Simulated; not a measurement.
## Magnetic state of NaCrO2 from several starts

A self-consistent run ends on one state, which hangs on the start. Several orders of NaCrO2 are therefore started and their energies compared.

Method: PBEsol with U = 3.5 eV on Cr d; plane-wave spin-polarised DFT, collinear, PAW, self-consistent single point; PAW set soft_1.

## Step 1: Set-up

Symmetry: R-3m, No. 166, trigonal system. The conventional cell has a = 2.973 Å, b = 2.973 Å, c = 15.965 Å, α = 90.00°, β = 90.00°, γ = 120.00°. Nearest to Na lie 6 O at 2.35 Å. Cr has 6 O at 2.01 Å nearest. Nearest to O lie 3 Cr at 2.01 Å and 3 Na at 2.35 Å. Farther neighbours and most contacts between anions are not listed.

Coordinates:

```cif
data_structure
_symmetry_space_group_name_H-M 'P 1'
_symmetry_Int_Tables_number 1
_cell_length_a 5.5917
_cell_length_b 5.5917
_cell_length_c 5.5917
_cell_angle_alpha 30.829
_cell_angle_beta 30.829
_cell_angle_gamma 30.829
_cell_volume 40.72
loop_
_atom_site_label
_atom_site_type_symbol
_atom_site_fract_x
_atom_site_fract_y
_atom_site_fract_z
_atom_site_occupancy
Na1 Na 0.50000 0.50000 0.50000 1
Cr2 Cr 0.00000 0.00000 0.00000 1
O3 O 0.26720 0.26720 0.26720 1
O4 O 0.73280 0.73280 0.73280 1
```

## Step 2: Order 1, typed as ferro +

The first start has every moment pointing the same way.

The input, input.yaml:

```yaml
crystal:
  lattice:
    - [1.48625, 0.858087, 5.3218]
    - [-1.48625, 0.858087, 5.3218]
    - [0.0, -1.716174, 5.3218]
  atoms:
    - { symbol: Na, position: [0.5, 0.5, 0.5] }
    - { symbol: Cr, position: [0.0, 0.0, 0.0], spin: 3.0 }
    - { symbol: O, position: [0.26719628, 0.26719628, 0.26719628] }
    - { symbol: O, position: [0.73280372, 0.73280372, 0.73280372] }
magnetization:
  spin_polarized: true
kpoints:
  mp_grid: { grid: [10, 10, 10] }
hamiltonian:
  xc: pbesol
  hubbard:
    sites: [{ species: Cr, l: d, u_eff: 3.5 }]
    projectors: ortho-atomic
  pseudopotentials: { kind: paw, paw: { folder: soft_1 }, xc_functional: pbe }
scf:
  occupations: { method: fermi_dirac, width: 0.05 }
checkpoint:
  write: ground.run
  compress: false
  write_wavefunctions: false
  write_every: 100000
```

The run is started by

```console
> dft run input.yaml --threads 4 --pin off --max-ram 8192MiB --backend cpu --events-out ev --progress --plain --runs-dir out
```

Numbers of over 12 decimals in the logs are rounded to 6 here.

The program printed:

```text
basis.fft_grid_basis auto: the FFT boxes are laid along the combinations [[1, 0, -1], [0, 1, -1], [0, 0, 1]] of the cell's own vectors, 2.973, 2.973 and 5.592 Å long. The dense box has 20×20×40 points. Along the cell's own vectors, as sized, it would have 40×40×40, 4.00 times as many. Of the 12 symmetry operations that the crystal satisfies within crystal.symmetry.tolerance (time reversal apart; of a slab, those that [...]
Engine: dft, aarch64-unknown-linux-gnu
Pseudopotentials: kind: paw
Pseudopotential: Na, paw, valence charge 9, recommended cutoff 420 eV (normal), soft_1/Na.paw
Pseudopotential: Cr, paw, valence charge 14, recommended cutoff 420 eV (normal), soft_1/Cr.paw
Pseudopotential: O, paw, valence charge 6, recommended cutoff 420 eV (normal), soft_1/O.paw
Functional definition: PBEsol
  exchange = pbesol_x
  correlation = pbesol_c
Crystal: 4 atoms, lattice volume = 40.722 Å³
Basis set: ecut = 420 eV, 785 PW (Γ), FFT grids on a1−a3, a2−a3, a3
Bands: 23, of which v1, the nominal top of the filled ones, is band 18 counted from 1 (17 counted from 0)
Symmetry: 12 space group operations
Space group: R-3m (ITA 166), of the structure as read, at distance tolerance 3.4e-5 Å
Magnetic group: BNS 166.97 (UNI 1327), of the structure as read, at distance tolerance 3.4e-5 Å
k-points: 116 of 1000
Non-local potential: Na, projectors of the file, l = 0: 3, l = 1: 2, l = 2: 1
Non-local potential: Cr, projectors of the file, l = 0: 3, l = 1: 2, l = 2: 3, l = 3: 1
Non-local potential: O, projectors of the file, l = 0: 2, l = 1: 2, l = 2: 1
PAW form: soft (Blöchl's): semilocal exchange-correlation on the pseudo side does not see the compensation charge
PAW frozen core: Na, regenerated for the run's functional, and the local potential with it (the file was generated under x = pbe(κ = 0.804, μ = 0.219515), c = pbe(β = 0.066725))
PAW frozen core: Cr, regenerated for the run's functional, and the local potential with it (the file was generated under x = pbe(κ = 0.804, μ = 0.219515), c = pbe(β = 0.066725))
PAW frozen core: O, regenerated for the run's functional, and the local potential with it (the file was generated under x = pbe(κ = 0.804, μ = 0.219515), c = pbe(β = 0.066725))
PAW one-centre angular grid: Na, 110 points (default); XC on 64 Gauss nodes
PAW one-centre angular grid: Cr, 590 points (default); XC on 64 Gauss nodes
PAW one-centre angular grid: O, 110 points (default); XC on 64 Gauss nodes
Initial density: superposition of atomic densities (chi_scale 0.1, normalization cell, long waves kept (reshape's long-wave potential 0.11 eV rms))
Starting moments: Σ|m| = 3 μB on 1 of 4 sites
Initial wavefunctions: pseudopotential atomic-orbital guess
Functional: x = pbesol(κ = 0.804, μ = 0.123457), c = pbesol(β = 0.046)
SCF iter   1: F=—  HF=-5946.523133 eV  |F-HF|=—  |Δ(HF+E_count)|=         —  Δρ=5.53e-2 (↑5.53e-2 ↓4.11e-2)  dr2=2.12e0  dr2_m=2.88e-1  M=3.000 μB ∫|m|=3.354 μB  β_m=1.00  ethr=3.10e-3  ⟨swp⟩=5.3  Hψ=20450  notcnv=0
preconditioner: auto → none  [insulator: Δε(μ)=0.914 eV  Ē_g=16.601 eV  σ=0.050 eV  W_gap=1.00  n_scr=16 (ndim 8)  ℏωp=29.1 eV  f_vac=0.000  D(μ)=0.00/eV (n_scr^D=0)  ε∞_Penn≈4.1]
SCF iter   2: F=—  HF=-5946.734133 eV  |F-HF|=—  |Δ(HF+E_count)|=   2.11e-1  Δρ=2.34e-2 (↑2.34e-2 ↓2.04e-2)  dr2=3.50e-1  dr2_m=7.54e-3  M=3.000 μB ∫|m|=3.442 μB  β_m=1.00  ethr=3.10e-3  ⟨swp⟩=2.2  Hψ=11283  notcnv=0  defer=146
SCF iter   3: F=—  HF=-5946.965750 eV  |F-HF|=—  |Δ(HF+E_count)|=   2.32e-1  Δρ=1.28e-2 (↑1.28e-2 ↓9.93e-3)  dr2=1.15e-1  dr2_m=2.62e-3  M=3.000 μB ∫|m|=3.392 μB  β_m=0.30  ethr=1.00e-3  ⟨swp⟩=2.0  Hψ=10116  notcnv=0  defer=146
SCF iter   4: F=—  HF=-5947.133909 eV  |F-HF|=—  |Δ(HF+E_count)|=   1.68e-1  Δρ=6.48e-3 (↑6.48e-3 ↓5.80e-3)  dr2=1.78e-2  dr2_m=1.58e-3  M=3.000 μB ∫|m|=3.372 μB  β_m=0.30  ethr=3.28e-4  ⟨swp⟩=2.2  Hψ=9204  notcnv=0  defer=146
SCF iter   5: F=—  HF=-5947.222540 eV  |F-HF|=—  |Δ(HF+E_count)|=   8.86e-2  Δρ=4.47e-3 (↑4.47e-3 ↓2.83e-3)  dr2=3.70e-3  dr2_m=2.93e-3  M=3.000 μB ∫|m|=3.337 μB  β_m=0.30  ethr=5.10e-5  ⟨swp⟩=2.5  Hψ=9151  notcnv=0  defer=146
SCF iter   6: F=—  HF=-5947.267413 eV  |F-HF|=—  |Δ(HF+E_count)|=   4.49e-2  Δρ=2.80e-3 (↑2.80e-3 ↓2.54e-3)  dr2=1.15e-4  dr2_m=2.63e-3  M=3.000 μB ∫|m|=3.314 μB  β_m=0.30  ethr=1.06e-5  ⟨swp⟩=2.0  Hψ=10138  notcnv=0  defer=146
SCF iter   7: F=—  HF=-5947.291972 eV  |F-HF|=—  |Δ(HF+E_count)|=   2.46e-2  Δρ=3.50e-3 (↑3.50e-3 ↓2.03e-3)  dr2=9.85e-4  dr2_m=2.85e-3  M=3.000 μB ∫|m|=3.291 μB  β_m=0.30  ethr=3.28e-7  ⟨swp⟩=2.0  Hψ=9271  notcnv=0  defer=146
SCF iter   8: F=—  HF=-5947.305775 eV  |F-HF|=—  |Δ(HF+E_count)|=   1.38e-2  Δρ=2.90e-3 (↑2.90e-3 ↓2.17e-3)  dr2=2.49e-4  dr2_m=2.38e-3  M=3.000 μB ∫|m|=3.274 μB  β_m=0.30  ethr=3.28e-7  ⟨swp⟩=2.0  Hψ=9863  notcnv=0  defer=146
SCF iter   9: F=—  HF=-5947.313596 eV  |F-HF|=—  |Δ(HF+E_count)|=   7.82e-3  Δρ=2.25e-3 (↑2.25e-3 ↓2.24e-3)  dr2=3.22e-6  dr2_m=1.89e-3  M=3.000 μB ∫|m|=3.260 μB  β_m=0.30  ethr=3.28e-7  ⟨swp⟩=2.0  Hψ=9131  notcnv=0  defer=146
SCF iter  10: F=—  HF=-5947.318156 eV  |F-HF|=—  |Δ(HF+E_count)|=   4.56e-3  Δρ=2.36e-3 (↑2.36e-3 ↓1.82e-3)  dr2=1.36e-4  dr2_m=1.63e-3  M=3.000 μB ∫|m|=3.247 μB  β_m=0.30  ethr=9.19e-9  ⟨swp⟩=2.0  Hψ=9779  notcnv=0  defer=146
[...]
SCF iter  14: F=—  HF=-5947.324214 eV  |F-HF|=—  |Δ(HF+E_count)|=   7.17e-4  Δρ=1.60e-3 (↑5.51e-4 ↓1.60e-3)  dr2=5.75e-4  dr2_m=4.18e-4  M=3.000 μB ∫|m|=3.217 μB  β_m=0.30  ethr=9.19e-9  ⟨swp⟩=3.0  Hψ=11065  notcnv=0  defer=146
SCF iter  15: F=—  HF=-5947.324522 eV  |F-HF|=—  |Δ(HF+E_count)|=   3.08e-4  Δρ=1.45e-3 (↑1.45e-3 ↓7.22e-4)  dr2=2.54e-4  dr2_m=4.40e-4  M=3.000 μB ∫|m|=3.210 μB  β_m=0.30  ethr=9.19e-9  ⟨swp⟩=3.0  Hψ=10904  notcnv=0  defer=146
Mixer restart at iter 15: flushing history
spin-set hold released at iteration 15 (site moments contracting): the magnetisation degrees of freedom join the quasi-Newton model from the next iteration; the mixer history was flushed
SCF iter  16: F=—  HF=-5947.324748 eV  |F-HF|=—  |Δ(HF+E_count)|=   2.26e-4  Δρ=9.54e-4 (↑7.30e-4 ↓9.54e-4)  dr2=2.50e-5  dr2_m=2.61e-4  M=3.000 μB ∫|m|=3.207 μB  β_m=0.46  ethr=9.19e-9  ⟨swp⟩=3.0  Hψ=10539  notcnv=0  defer=146
SCF iter  17: F=—  HF=-5947.325039 eV  |F-HF|=—  |Δ(HF+E_count)|=   2.91e-4  Δρ=1.07e-3 (↑1.07e-3 ↓3.36e-4)  dr2=2.40e-4  dr2_m=1.84e-4  M=3.000 μB ∫|m|=3.200 μB  β_m=0.37  ethr=9.19e-9  ⟨swp⟩=2.5  Hψ=10137  notcnv=0  defer=146
SCF iter  18: F=—  HF=-5947.325179 eV  |F-HF|=—  |Δ(HF+E_count)|=   1.41e-4  Δρ=3.44e-4 (↑2.64e-4 ↓3.44e-4)  dr2=2.78e-6  dr2_m=3.42e-5  M=3.000 μB ∫|m|=3.193 μB  β_m=0.71  ethr=9.19e-9  ⟨swp⟩=3.0  Hψ=10357  notcnv=0  defer=146
SCF iter  19: F=—  HF=-5947.325217 eV  |F-HF|=—  |Δ(HF+E_count)|=   3.72e-5  Δρ=5.93e-5 (↑5.93e-5 ↓2.24e-5)  dr2=2.74e-6  dr2_m=1.46e-7  M=3.000 μB ∫|m|=3.187 μB  β_m=0.60  ethr=7.96e-9  ⟨swp⟩=2.3  Hψ=9447  notcnv=0  defer=146
iter 20 did not close the SCF: its close was put off for a magnetic moment that had not settled (scf_convergence_deferred on its scf_iter line)
SCF iter  20: F=-5947.325216 eV  HF=-5947.325216 eV  |F-HF|=4.47e-8  |Δ(HF+E_count)|=   6.68e-7  Δρ=1.56e-5 (↑4.70e-6 ↓1.56e-5)  dr2=7.43e-8  dr2_m=3.09e-8  M=3.000 μB ∫|m|=3.187 μB  β_m=0.56  ethr=2.86e-10  ⟨swp⟩=1.6  Hψ=14244  notcnv=0
SCF iter  21: F=-5947.325216 eV  HF=-5947.325216 eV  |F-HF|=3.77e-9  |Δ(HF+E_count)|=   4.45e-9  Δρ=4.43e-6 (↑4.27e-6 ↓4.43e-6)  dr2=6.87e-10  dr2_m=6.84e-9  M=3.000 μB ∫|m|=3.187 μB  ethr=2.12e-10  ⟨swp⟩=1.0  Hψ=13413  notcnv=0
SCF 1 converged in 21 iterations: F = -5947.325216 eV  dr2 = 6.87e-10
  greatest PAW one-centre occupation: 1.000 electrons in one spin orbital (limit 2), on the Cr atom at site 1 (counted from 0), in its partial waves of l = 0
SCF converged after 21 iterations
Magnetization: 3.0000 μB (19.0000 up, 16.0000 down)
Absolute magnetization: 3.1888 μB (∫|ρ↑−ρ↓|, with the PAW one-centre terms)
Spin contamination: 0.0349 ħ² per cell (⟨S²⟩ above its minimum at these occupations)
Per-site moments (μB) at R_I (Å): [(1.5616898790153845e-5, 0.969266), (2.499327, 0.831184), (-0.029548, 0.831184), (-0.029548, 0.831184)]
Free energy (F): -5947.325216 eV
Harris-Foulkes:  -5947.325216 eV  (|F-HF|=3.77e-9)
Internal energy: -5947.325216 eV  (E = F + TS)
E sigma→0 (E₀):  -5947.325216 eV
Fermi energy:    10.784123 eV
--- Per-component energies (eV) ---
  E_band       = -409.261683
  E_kinetic    = 750.163906
  E_local      = -3392.842032  (includes V_loc(G=0)·N_el)
  E_nonlocal   = 432.289326
  E_hartree    = 1317.377741
  E_xc         = -292.990973
  E_vxc        = -375.771088  (∫ρ·V_xc dr)
  E_hubbard    = 1.886614  (on-site DFT+U / exact-exchange correction)
  E_vhub       = -3.951098  (the Hubbard potential's part of the band-sum identity)
  E_paw        = -1789.230435  (= ΣΔE_a)
  E_vpaw       = -453.908327  (= ΣTr[D̂ρ^β])
  E_aug_tail   = 0.002363  (compensation charges beyond the density's cutoff)
  E_ewald      = -2974.266996
  E_core_change = 0.285269  (= ΣΔE_core)
  E_smearing   = -0.000000  (= −TS)
  E_closure    = 0.000000  (closes the sum)
  Σ components = -5947.325216   (vs F -5947.325216, Δ=0.00e0)
Occupation matrices written to <dir>
```

Elapsed: 6.6 s, on 4 threads of Arm Neoverse V1, shared host; peak memory 0.52 GiB.

Site moment by atom:

```csv
atom,site moment (μB)
Na1,0.00
Cr2,2.50
O3,-0.03
O4,-0.03
```

The run ends ferromagnetic, with moments up to 2.50 μB.

## Step 3: Order 2, typed as antiferro q=(0,1/2,1/2) +−

Wavevectors q are in fractions of the reciprocal vectors of the first cell as typed.

Opposed moments come next; the k mesh has the same density, so that energies compare.

The shells start from the occupation matrices of the lowest run so far, in the hope that the orders share one orbital state.

The cell is doubled to 8 atoms to hold this order.

The input, input.yaml:

```yaml
crystal:
  lattice:
    - [1.48625, 0.858087, 5.3218]
    - [-2.9725, 1.716174, 10.6436]
    - [-1.48625, -0.858087, 10.6436]
  atoms:
    - { symbol: Na, position: [0.5, 0.0, 0.5] }
    - { symbol: Na, position: [0.5, 0.5, 0.5] }
    - { symbol: Cr, position: [0.0, 0.0, 0.0], spin: 3.0 }
    - { symbol: Cr, position: [0.0, 0.5, 0.0], spin: -3.0 }
    - { symbol: O, position: [0.26719628, 0.0, 0.26719628] }
    - { symbol: O, position: [0.26719628, 0.5, 0.26719628] }
    - { symbol: O, position: [0.73280372, 0.0, 0.73280372] }
    - { symbol: O, position: [0.73280372, 0.5, 0.73280372] }
magnetization:
  spin_polarized: true
kpoints:
  mp_grid: { grid: [10, 5, 10] }
hamiltonian:
  xc: pbesol
  hubbard:
    occupation_matrices:
      a1_more:
        matrix:
          - [0.9923, 0.0, 0.0, 0.0, 0.0]
          - [0.0, 0.5895, 0.0, 0.0, 0.3073]
          - [0.0, 0.0, 0.5895, 0.3073, 0.0]
          - [0.0, 0.0, 0.3073, 0.7565, 0.0]
          - [0.0, 0.3073, 0.0, 0.0, 0.7565]
      a1_less:
        matrix:
          - [0.0821, 0.0, 0.0, 0.0, 0.0]
          - [0.0, 0.1768, 0.0, 0.0, -0.0734]
          - [0.0, 0.0, 0.1768, -0.0734, 0.0]
          - [0.0, 0.0, -0.0734, 0.1469, 0.0]
          - [0.0, -0.0734, 0.0, 0.0, 0.1469]
    sites:
      - { site: 2, l: d, u_eff: 3.5, starting_ns: [{ spin: up, occupation_matrix: a1_more }, { spin: down, occupation_matrix: a1_less }] }
      - { site: 3, l: d, u_eff: 3.5, starting_ns: [{ spin: up, occupation_matrix: a1_less }, { spin: down, occupation_matrix: a1_more }] }
    projectors: ortho-atomic
  pseudopotentials: { kind: paw, paw: { folder: soft_1 }, xc_functional: pbe }
scf:
  occupations: { method: fermi_dirac, width: 0.05 }
  lower_state_search: "off"
checkpoint:
  write: ground.run
  compress: false
  write_wavefunctions: false
  write_every: 100000
```

The program printed:

```text
[...]
Crystal: 8 atoms, lattice volume = 81.445 Å³
Basis set: ecut = 420 eV, 1595 PW (Γ), FFT grids on a1, a2−a3, −2a1+a3
Bands: 46, of which v1, the nominal top of the filled ones, is band 35 counted from 1 (34 counted from 0)
Symmetry: 4 space group operations
[...]
k-points: 156 of 500
[...]
Starting moments: Σ|m| = 6 μB on 2 of 8 sites
Starting magnetic order: antiferromagnet; a translation exchanges its spin sublattices: spin-degenerate at every k-point
[...]
SCF iter   1: F=—  HF=-11895.019727 eV  |F-HF|=—  |Δ(HF+E_count)|=         —  Δρ=5.43e-2 (↑5.43e-2 ↓5.43e-2)  dr2=6.14e0  dr2_m=7.78e-1  M=0.000 μB ∫|m|=6.119 μB  β_m=0.30  ethr=3.10e-3  ⟨swp⟩=5.7  Hψ=23793  notcnv=0  defer=22
[...]
spin=Collinear: Resta preconditioning applied to the charge; magnetization (m = ρ↑ − ρ↓) channel mixes plain (no charge-response kernel on spin).
SCF iter   2: F=—  HF=-11894.569010 eV  |F-HF|=—  |Δ(HF+E_count)|=   4.51e-1  Δρ=3.43e-2 (↑3.43e-2 ↓3.43e-2)  dr2=2.08e0  dr2_m=3.36e-1  M=0.000 μB ∫|m|=6.234 μB  β_m=1.00  ethr=3.10e-3  ⟨swp⟩=2.3  Hψ=13499  notcnv=0  defer=414
[...]
SCF iter  13: F=-11894.668373 eV  HF=-11894.668373 eV  |F-HF|=1.32e-9  |Δ(HF+E_count)|=  8.46e-10  Δρ=7.60e-7 (↑7.60e-7 ↓7.60e-7)  dr2=1.65e-9  dr2_m=2.08e-11  M=0.000 μB ∫|m|=6.291 μB  ethr=8.92e-12  ⟨swp⟩=1.0  Hψ=16413  notcnv=0
SCF 1 converged in 13 iterations: F = -11894.668373 eV  dr2 = 1.65e-9
[...]
SCF converged after 13 iterations
an eigenvalue changed by more than its tolerance at an iteration that met the thresholds in force, so the SCF went on 1 time: the last check found none over its tolerance
Magnetization: 0.0000 μB (35.0000 up, 35.0000 down)
Absolute magnetization: 6.3161 μB (∫|ρ↑−ρ↓|, with the PAW one-centre terms)
[...]
Per-site moments (μB) at R_I (Å): [(-0.00254431, 0.969266), (0.00254431, 0.969266), (2.458736, 0.831184), (-2.458736, 0.831184), (0.00692011, 0.831184), (-0.00692011, 0.831184), (0.00692011, 0.831184), (-0.00692011, 0.831184)]
Free energy (F): -11894.668373 eV
[...]
Internal energy: -11894.668373 eV  (E = F + TS)
E sigma→0 (E₀):  -11894.668373 eV
Fermi energy:    10.719731 eV
[...]
--- Specified on-site occupations, and those of the state reported ---
  electrons in the specified blocks: 8.8276 specified, 8.8320 found
  site 2 (l=d) ↑: largest change of an orbital's occupation 0.0238; electrons 3.6843 specified, 3.6621 found; spectral distance 0.0162
  site 3 (l=d) ↓: largest change of an orbital's occupation 0.0238; electrons 3.6843 specified, 3.6621 found; spectral distance 0.0162
[...]
Occupation matrices written to <dir>
```

Wall time 13 s (4 threads); peak memory 1.1 GiB; 51 s of CPU time.

Site moment by atom:

```csv
atom,site moment (μB)
Na1,0.00
Na2,0.00
Cr3,2.46
Cr4,-2.46
O5,0.01
O6,-0.01
O7,0.01
O8,-0.01
```

The run ends antiferromagnetic, with moments up to 2.46 μB, 2.24 meV an atom below the first run in free energy.

## Step 4: Order 3, typed as antiferro q=(1/2,1/2,1/2) +−

The density is converged from the given moments; the state reached depends on that start.

To compare like with like, the orbital state of the lowest run so far is carried over.

The cell is doubled to 8 atoms to hold this order.

This run holds the same structure in another cell (a 5.592 → 11.183 Å, b 11.183 → 10.781 Å, α 15.4 → 15.8°, β 27.0 → 15.4°, γ 30.8 → 15.4°).

The input, input.yaml:

```yaml
crystal:
  lattice:
    - [2.9725, 1.716174, 10.6436]
    - [0.0, 1.716174, 10.6436]
    - [1.48625, -0.858087, 10.6436]
  atoms:
    - { symbol: Na, position: [0.75, 0.5, 0.5] }
    - { symbol: Na, position: [0.25, 0.5, 0.5] }
    - { symbol: Cr, position: [0.0, 0.0, 0.0], spin: 3.0 }
    - { symbol: Cr, position: [0.5, 0.0, 0.0], spin: -3.0 }
    - { symbol: O, position: [0.86640186, 0.26719628, 0.26719628] }
    - { symbol: O, position: [0.36640186, 0.26719628, 0.26719628] }
    - { symbol: O, position: [0.63359814, 0.73280372, 0.73280372] }
    - { symbol: O, position: [0.13359814, 0.73280372, 0.73280372] }
magnetization:
  spin_polarized: true
kpoints:
  mp_grid: { grid: [5, 10, 10] }
hamiltonian:
  xc: pbesol
  hubbard:
    occupation_matrices:
      a1_more:
        matrix:
          - [0.9905, -0.0024, -0.0014, 0.0014, 0.0023]
          - [-0.0024, 0.5917, 0.0003, -0.0039, 0.3098]
          - [-0.0014, 0.0003, 0.5913, 0.3143, -0.0039]
          - [0.0014, -0.0039, 0.3143, 0.7402, 0.0072]
          - [0.0023, 0.3098, -0.0039, 0.0072, 0.7485]
      a1_less:
        matrix:
          - [0.0874, 0.0002, 0.0001, 0.001, 0.0018]
          - [0.0002, 0.1841, -0.0032, 0.0012, -0.075]
          - [0.0001, -0.0032, 0.1878, -0.0764, 0.0012]
          - [0.001, 0.0012, -0.0764, 0.1473, 0.0]
          - [0.0018, -0.075, 0.0012, 0.0, 0.1473]
    sites:
      - { site: 2, l: d, u_eff: 3.5, starting_ns: [{ spin: up, occupation_matrix: a1_more }, { spin: down, occupation_matrix: a1_less }] }
      - { site: 3, l: d, u_eff: 3.5, starting_ns: [{ spin: up, occupation_matrix: a1_less }, { spin: down, occupation_matrix: a1_more }] }
    projectors: ortho-atomic
  pseudopotentials: { kind: paw, paw: { folder: soft_1 }, xc_functional: pbe }
scf:
  occupations: { method: fermi_dirac, width: 0.05 }
  lower_state_search: "off"
checkpoint:
  write: ground.run
  compress: false
  write_wavefunctions: false
  write_every: 100000
```

The program printed:

```text
[...]
Free energy (F): -11894.650112 eV
[...]
Internal energy: -11894.650112 eV  (E = F + TS)
E sigma→0 (E₀):  -11894.650112 eV
Fermi energy:    10.803967 eV
[...]
--- Specified on-site occupations, and those of the state reported ---
  electrons in the specified blocks: 8.8322 specified, 8.8279 found
[...]
Occupation matrices written to <dir>
[key lines of the parts left out:]
SCF converged after 13 iterations
Magnetization: 0.0000 μB (35.0000 up, 35.0000 down)
```

The job ended after 33 s (4 threads; peak memory 1.7 GiB; 2.2 min of CPU time).

Site moment by atom:

```csv
atom,site moment (μB)
Na1,0.00
Na2,0.00
Cr3,2.50
Cr4,-2.50
O5,0.03
O6,-0.03
O7,-0.03
O8,0.03
```

The run ends antiferromagnetic, with moments up to 2.50 μB.

(Part 1 of 2 ends here.)

[Logs and program files are shortened in this print: banners, set-up blocks, solver, clock and traceback lines can be left out without a mark of their own.]

[Logs are printed without paths, hosts, clocks, repeated set-up lines and the standing remarks that a program may print on its own settings, such as how far it seeks lower states.]

[Hosts, paths, dates, database ids (printed as entryN), source tags and the programs' standing remarks are cut or masked in the printed files.]

[Where a cell is said to come from a database of computed structures, the database is the Materials Project.]
